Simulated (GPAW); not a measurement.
Computed results, one entry a study.

```
Quasiparticle gap of KMgH3 (Pm-3m) in GPAW
1.0
     4.02500    0.00000    0.00000
     0.00000    4.02500    0.00000
     0.00000    0.00000    4.02500
K Mg H
1 1 3
Direct
  0.00000 0.00000 0.00000
  0.50000 0.50000 0.50000
  0.00000 0.50000 0.50000
  0.50000 0.00000 0.50000
  0.50000 0.50000 0.00000
# method: DFT, LDA, plane waves, PAW (and 1 further level or step)
# program: GPAW 26.7.0
# settings of one run: cutoff 600 eV, GPAW PAW setups 1.2.1 data release, 4×4×4 k-mesh, nbands 428
# cost: 4 runs, 2.5 min in all on 4 MPI ranks of Arm Neoverse V1, shared host (the runs of this entry)
# notes: The cell and positions come from the Crystallography Open Database and are kept as given unless a step says otherwise. Bands and cutoff are finite, so the gap is not at the basis limit. The miss can reach some tenths of an eV and take either sign; the mesh is an error of its own. The 4×4×4 mesh is coarse for this cell, which bears on the long-range parts of exchange and screening.
# LDA gap: 2.06 eV, indirect
# G0W0 gap on the mesh: 4.37 eV
# GW settings: 4×4×4 mesh, 194 bands, screening to 120 eV, Godby-Needs plasmon pole
# known limits: not at the basis limit; coarse k mesh
```

[Paths, hosts, dates, memory and timing lines, banners, echoed tables and standing remarks are left out of the program output.]

[Logs are printed without paths, hosts, clocks, repeated set-up lines and the standing remarks that a program may print on its own settings, such as how far it seeks lower states.]

[Runs of the session that timed out or met a known fault of the program may be left out.]

[Hosts, paths, dates, database ids (printed as entryN), source tags and the programs' standing remarks are cut or masked in the printed files.]
